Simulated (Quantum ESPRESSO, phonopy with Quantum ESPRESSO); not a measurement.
## KBr (Pm-3m): linear response and finite displacements

Do displaced supercells give the phonons of KBr (Pm-3m) that linear response gives?

Program: Quantum ESPRESSO 7.5. Level of theory: DFT LDA, scalar-relativistic, plane waves, JTH PAW pseudopotentials. Results are calculated unless marked as measured.

**1. Starting point**

It takes space group Pm-3m (No. 221, cubic). The conventional cell has a = 4.043 Å, b = 4.043 Å, c = 4.043 Å, α = 90.00°, β = 90.00°, γ = 90.00°. K has 8 Br at 3.50 Å nearest. Nearest to Br lie 8 K at 3.50 Å. Farther neighbours and most contacts between anions are not listed.

**2. A probe with smearing**

A cheap run with smearing and empty bands tells whether the crystal has a gap, which decides between fixed occupations and smearing later on.

Input file probe.in:

```
&control
   calculation = 'scf'
   prefix = 'x'
   outdir = './tmp'
   pseudo_dir = './pseudo'
   tprnfor = .true.
   tstress = .true.
   verbosity = 'high'
/
&system
   ibrav = 0
   nat = 2
   ntyp = 2
   ecutwfc = 40.0
   ecutrho = 200.0
   occupations = 'smearing'
   smearing = 'gaussian'
   degauss = 0.01
/
&electrons
   conv_thr = 1.0d-07
   mixing_beta = 0.7
   electron_maxstep = 100
/
ATOMIC_SPECIES
 K      39.0983  K.upf
 Br     79.9040  Br.upf
CELL_PARAMETERS angstrom
     4.043499000    0.000000000    0.000000000
     0.000000000    4.043499000    0.000000000
     0.000000000    0.000000000    4.043499000
ATOMIC_POSITIONS crystal
 K      0.000000000   0.000000000   0.000000000
 Br     0.500000000   0.500000000   0.500000000
K_POINTS automatic
 4 4 4 0 0 0
```

Started as:

```sh
$ OMP_NUM_THREADS=1 mpirun -n 4 pw.x -nk 4 -in probe.in > probe.out
```

Output:

```text
[banners, grids, parts of the stress and lines that vanish by symmetry left out]
Program PWSCF v.7.5
     file K.upf: wavefunction(s)  3S 4S 3P 4P 0D renormalized
     file Br.upf: wavefunction(s)  4S 0S 4P 0P renormalized
[...]
kinetic-energy cutoff     =      40.0000  Ry
     charge density cutoff     =     200.0000  Ry
     scf convergence threshold =      1.0E-07
[...]
Exchange-correlation= SLA PW NOGX NOGC
                           (   1   4   0   0   0   0   0)
[...]
48 Sym. Ops., with inversion, found
[...]
(     0          1          0      )
                  (     0          0          1      )
[...]
(  0.0000000  1.0000000  0.0000000 )
                  (  0.0000000  0.0000000  1.0000000 )
[...]
(     0         -1          0      )
[...]
(  0.0000000 -1.0000000  0.0000000 )
[...]
(     0          0          1      )
                  (     1          0          0      )
[...]
( -1.0000000  0.0000000  0.0000000 )
                  (  0.0000000  1.0000000  0.0000000 )
[...]
number of k points=    10  Gaussian smearing, width (Ry)=  0.0100
[...]
End of self-consistent calculation
[...]
the Fermi energy is     2.9208 ev
!    total energy              =    -307.80994809 Ry
[...]
convergence has been achieved in   7 iterations
[...]
atom    1 type  1   force =     0.00000000    0.00000000    0.00000000
     atom    2 type  2   force =     0.00000000    0.00000000    0.00000000
[...]
Total force =     0.000000     Total SCF correction =     0.000000
[...]
total   stress  (Ry/bohr**3)                   (kbar)     P=      -25.62
[...]
XML data file, charge density, pseudopotentials, collected wavefunctions

   JOB DONE.
```

The job ended after 2 s (4 MPI ranks of AMD EPYC 9R45, shared host; 7.1 s of CPU time).

This step gave:

| Quantity | Value |
| --- | --- |
| volume per atom | 33.06 Å³ |
| pressure | -2.562 GPa |
| gap on the k-mesh | 3.464 eV |

A gap of 3.5 eV opens on this mesh, so the crystal is taken as an insulator; the start stands at -2.6 GPa.

**3. Relaxation**

Frequencies change by per cents with a per cent of volume, so the structure is first brought to rest at this level of theory.

Input file relax.in:

```
&control
   calculation = 'vc-relax'
   prefix = 'x'
   outdir = './tmp'
   pseudo_dir = './pseudo'
   tprnfor = .true.
   tstress = .true.
   forc_conv_thr = 2.0d-05
   etot_conv_thr = 1.0d-07
   nstep = 40
/
&system
   ibrav = 0
   nat = 2
   ntyp = 2
   ecutwfc = 40.0
   ecutrho = 200.0
   occupations = 'fixed'
   nbnd = 10
/
&electrons
   conv_thr = 1.0d-11
   mixing_beta = 0.7
   electron_maxstep = 100
/
&ions
/
&cell
   press_conv_thr = 0.1
/
ATOMIC_SPECIES
 K      39.0983  K.upf
 Br     79.9040  Br.upf
CELL_PARAMETERS angstrom
     4.043499000    0.000000000    0.000000000
     0.000000000    4.043499000    0.000000000
     0.000000000    0.000000000    4.043499000
ATOMIC_POSITIONS crystal
 K      0.000000000   0.000000000   0.000000000
 Br     0.500000000   0.500000000   0.500000000
K_POINTS automatic
 6 6 6 0 0 0
```

Started as:

```sh
$ OMP_NUM_THREADS=1 mpirun -n 4 pw.x -nk 4 -in relax.in > relax.out
```

Output:

```text
[banners, grids, parts of the stress and lines that vanish by symmetry left out]
[banner, memory and clock lines left out]
Program PWSCF v.7.5

[...]
kinetic-energy cutoff     =      40.0000  Ry
     charge density cutoff     =     200.0000  Ry
     scf convergence threshold =      1.0E-11
[...]
energy convergence thresh.=      1.0E-07
     force convergence thresh. =      2.0E-05
     press convergence thresh. =      1.0E-01
     Exchange-correlation= SLA PW NOGX NOGC
                           (   1   4   0   0   0   0   0)
[...]
48 Sym. Ops., with inversion, found
[...]
number of k points=    20
[...]
End of self-consistent calculation
[...]
highest occupied, lowest unoccupied level (ev):     2.0195    5.4879
!    total energy              =    -307.81030547 Ry
[...]
convergence has been achieved in  14 iterations
[...]
atom    1 type  1   force =     0.00000000    0.00000000    0.00000000
     atom    2 type  2   force =     0.00000000    0.00000000    0.00000000
     Total force =     0.000000     Total SCF correction =     0.000000
[...]
total   stress  (Ry/bohr**3)                   (kbar)     P=      -25.99
[...]
number of bfgs steps    =   0
[...]
CELL_PARAMETERS (angstrom)
[...]
ATOMIC_POSITIONS (crystal)
K                0.0000000000        0.0000000000        0.0000000000
Br               0.5000000000        0.5000000000        0.5000000000
[...]
New effective cutoffs (rho, wfc):  200.56   40.34
[...]
End of self-consistent calculation
[...]
highest occupied, lowest unoccupied level (ev):     2.1256    5.6325
!    total energy              =    -307.81131890 Ry
[...]
convergence has been achieved in  11 iterations
[...]
atom    1 type  1   force =     0.00000000    0.00000000    0.00000000
     atom    2 type  2   force =     0.00000000    0.00000000    0.00000000
     Total force =     0.000000     Total SCF correction =     0.000000
[...]
total   stress  (Ry/bohr**3)                   (kbar)     P=      -24.64
[...]
number of bfgs steps    =   1
[...]
WARNING: bfgs curvature condition failed, Theta= 0.851
[...]
CELL_PARAMETERS (angstrom)
[...]
ATOMIC_POSITIONS (crystal)
K                0.0000000000        0.0000000000        0.0000000000
Br               0.5000000000        0.5000000000        0.5000000000
[...]
New effective cutoffs (rho, wfc):  203.25   40.89
[...]
End of self-consistent calculation
[...]
highest occupied, lowest unoccupied level (ev):     2.2892    5.8561
!    total energy              =    -307.81271616 Ry
[...]
convergence has been achieved in  12 iterations
[...]
atom    1 type  1   force =     0.00000000    0.00000000    0.00000000
     atom    2 type  2   force =     0.00000000    0.00000000    0.00000000
     Total force =     0.000000     Total SCF correction =     0.000000
[...]
total   stress  (Ry/bohr**3)                   (kbar)     P=      -22.38
[...]
number of bfgs steps    =   2
[...]
CELL_PARAMETERS (angstrom)
[...]
ATOMIC_POSITIONS (crystal)
[...]
New effective cutoffs (rho, wfc):  207.40   41.72
[...]
End of self-consistent calculation
[...]
convergence has been achieved in  17 iterations
[...]
atom    1 type  1   force =     0.00000000    0.00000000    0.00000000
     atom    2 type  2   force =     0.00000000    0.00000000    0.00000000
     Total force =     0.000000     Total SCF correction =     0.000000
[...]
total   stress  (Ry/bohr**3)                   (kbar)     P=        2.88
[...]
number of bfgs steps    =   5
[...]
New effective cutoffs (rho, wfc):  221.08   44.47
[...]
highest occupied, lowest unoccupied level (ev):     3.4194    7.4251
!    total energy              =    -307.81717483 Ry
[...]
convergence has been achieved in  14 iterations
[...]
atom    1 type  1   force =     0.00000000    0.00000000    0.00000000
     atom    2 type  2   force =     0.00000000    0.00000000    0.00000000
     Total force =     0.000000     Total SCF correction =     0.000000
[...]
total   stress  (Ry/bohr**3)                   (kbar)     P=       -0.30
[...]
number of bfgs steps    =   6
[...]
New effective cutoffs (rho, wfc):  221.26   44.51
[...]
highest occupied, lowest unoccupied level (ev):     3.4310    7.4414
!    total energy              =    -307.81717530 Ry
[...]
convergence has been achieved in  12 iterations
[...]
atom    1 type  1   force =     0.00000000    0.00000000    0.00000000
     atom    2 type  2   force =     0.00000000    0.00000000    0.00000000
     Total force =     0.000000     Total SCF correction =     0.000000
[...]
total   stress  (Ry/bohr**3)                   (kbar)     P=       -0.01
[...]
number of bfgs steps    =   7
[...]
small trust_radius: resetting bfgs history
[...]
CELL_PARAMETERS (angstrom)
[...]
ATOMIC_POSITIONS (crystal)
[...]
New effective cutoffs (rho, wfc):  221.26   44.51
[...]
End of self-consistent calculation
[...]
highest occupied, lowest unoccupied level (ev):     3.4310    7.4415
!    total energy              =    -307.81717530 Ry
[...]
convergence has been achieved in   4 iterations
[...]
atom    1 type  1   force =     0.00000000    0.00000000    0.00000000
     atom    2 type  2   force =     0.00000000    0.00000000    0.00000000
     Total force =     0.000000     Total SCF correction =     0.000000
[...]
total   stress  (Ry/bohr**3)                   (kbar)     P=       -0.01
[...]
bfgs converged in   9 scf cycles and   8 bfgs steps
[...]
End of BFGS Geometry Optimization
     Final enthalpy           =    -307.8171753022 Ry
     File ./tmp/x.bfgs deleted, as requested
[...]
CELL_PARAMETERS (angstrom)
[...]
ATOMIC_POSITIONS (crystal)
K                0.0000000000        0.0000000000        0.0000000000
Br               0.5000000000        0.5000000000        0.5000000000
[...]
Final scf calculation at the relaxed structure.
[...]
kinetic-energy cutoff     =      40.0000  Ry
     charge density cutoff     =     200.0000  Ry
     scf convergence threshold =      1.0E-13
[...]
press convergence thresh. =      1.0E-01
     Exchange-correlation= SLA PW NOGX NOGC
                           (   1   4   0   0   0   0   0)
[...]
48 Sym. Ops., with inversion, found
[...]
number of k points=    20
[...]
c_bands:  1 eigenvalues not converged
     c_bands:  1 eigenvalues not converged
[...]
End of self-consistent calculation
[...]
highest occupied, lowest unoccupied level (ev):     3.4311    7.4414
!    total energy              =    -307.81711732 Ry
[...]
convergence has been achieved in  22 iterations
[...]
atom    1 type  1   force =     0.00000000    0.00000000    0.00000000
     atom    2 type  2   force =     0.00000000    0.00000000    0.00000000
     Total force =     0.000000     Total SCF correction =     0.000000
[...]
total   stress  (Ry/bohr**3)                   (kbar)     P=        0.10
[...]
XML data file, charge density, pseudopotentials, collected wavefunctions
```

It took 11 s on 4 MPI ranks.

Relaxation path:

| step | energy less that of the first step (eV) | largest force (eV/Å) | pressure (GPa) | volume (Å³) |
| --- | --- | --- | --- | --- |
| 1 | 0.0000 | 0.0000 | -2.60 | 66.11 |
| 2 | -0.0138 | 0.0000 | -2.46 | 65.24 |
| 3 | -0.0328 | 0.0000 | -2.24 | 63.94 |
| 4 | -0.0572 | 0.0000 | -1.84 | 62.04 |
| 5 | -0.0830 | 0.0000 | -1.08 | 59.25 |
| 6 | -0.0929 | 0.0000 | 0.29 | 55.65 |
| 7 | -0.0935 | 0.0000 | -0.03 | 56.37 |
| 8 | -0.0935 | 0.0000 | 0.00 | 56.30 |
| 9 | -0.0935 | 0.0000 | 0.00 | 56.30 |
| 10 | -0.0927 | 0.0000 | 0.01 | 56.30 |

| conventional cell, symmetrised | before | after | change |
| --- | --- | --- | --- |
| a (Å) | 4.043 | 3.833 | -5.2 % |
| b (Å) | 4.043 | 3.833 | -5.2 % |
| c (Å) | 4.043 | 3.833 | -5.2 % |
| volume (Å³/atom) | 33.06 | 28.15 | -14.8 % |

Final coordinates:

```xyz
2
Lattice="3.8327 0.0000 0.0000 0.0000 3.8327 0.0000 0.0000 0.0000 3.8327" Properties=species:S:1:pos:R:3 pbc="T T T"
K     0.0000    0.0000    0.0000
Br    1.9163    1.9163    1.9163
```

The last row of the table of steps is pw.x's closing run on a basis chosen anew for the final cell, so its energy can jump.

Numbers from this step:

```yaml
volume_per_atom: 28.15 Å³
pressure: 0.01 GPa
gap_on_the_k_mesh: 4.010 eV
```

The volume changes by -14.8 % from the cell with which this run began.

**4. Ground state**

The response is built on this ground state, so it is converged far tighter than an energy would need. With a gap, occupations are fixed, which also allows the response to an electric field.

Input file scf.in:

```
&control
   calculation = 'scf'
   prefix = 'x'
   outdir = './tmp'
   pseudo_dir = './pseudo'
   tprnfor = .true.
   tstress = .true.
/
&system
   ibrav = 0
   nat = 2
   ntyp = 2
   ecutwfc = 40.0
   ecutrho = 200.0
   occupations = 'fixed'
   nbnd = 10
/
&electrons
   conv_thr = 1.0d-12
   mixing_beta = 0.7
   electron_maxstep = 100
/
ATOMIC_SPECIES
 K      39.0983  K.upf
 Br     79.9040  Br.upf
CELL_PARAMETERS angstrom
     3.832695647    0.000000000    0.000000000
     0.000000000    3.832695647    0.000000000
     0.000000000    0.000000000    3.832695647
ATOMIC_POSITIONS crystal
 K      0.000000000   0.000000000   0.000000000
 Br     0.500000000   0.500000000   0.500000000
K_POINTS automatic
 6 6 6 0 0 0
```

Started as:

```sh
$ OMP_NUM_THREADS=1 mpirun -n 4 pw.x -nk 4 -in scf.in > scf.out
```

Output:

```text
[banners, grids, parts of the stress and lines that vanish by symmetry left out]
[banner, memory and clock lines left out]
Program PWSCF v.7.5

[...]
kinetic-energy cutoff     =      40.0000  Ry
     charge density cutoff     =     200.0000  Ry
     scf convergence threshold =      1.0E-12
[...]
Exchange-correlation= SLA PW NOGX NOGC
                           (   1   4   0   0   0   0   0)
[...]
48 Sym. Ops., with inversion, found
[...]
number of k points=    20
[...]
End of self-consistent calculation
[...]
highest occupied, lowest unoccupied level (ev):     3.4311    7.4414
!    total energy              =    -307.81711732 Ry
[...]
convergence has been achieved in  22 iterations
[...]
atom    1 type  1   force =     0.00000000    0.00000000    0.00000000
     atom    2 type  2   force =     0.00000000    0.00000000    0.00000000
     Total force =     0.000000     Total SCF correction =     0.000000
[...]
total   stress  (Ry/bohr**3)                   (kbar)     P=        0.10
[...]
XML data file, charge density, pseudopotentials, collected wavefunctions
```

Elapsed: 2.6 s, on 4 MPI ranks.

The cell stands at 0.01 GPa, close enough for phonons.

(Part 1 of 4 ends here.)

[Host names and launcher messages were left out of these logs when they were recorded.]

[Logs are printed without paths, hosts, clocks, repeated set-up lines and the standing remarks that a program may print on its own settings, such as how far it seeks lower states.]

[Hosts, paths, dates, database ids (printed as entryN), source tags and the programs' standing remarks are cut or masked in the printed files.]
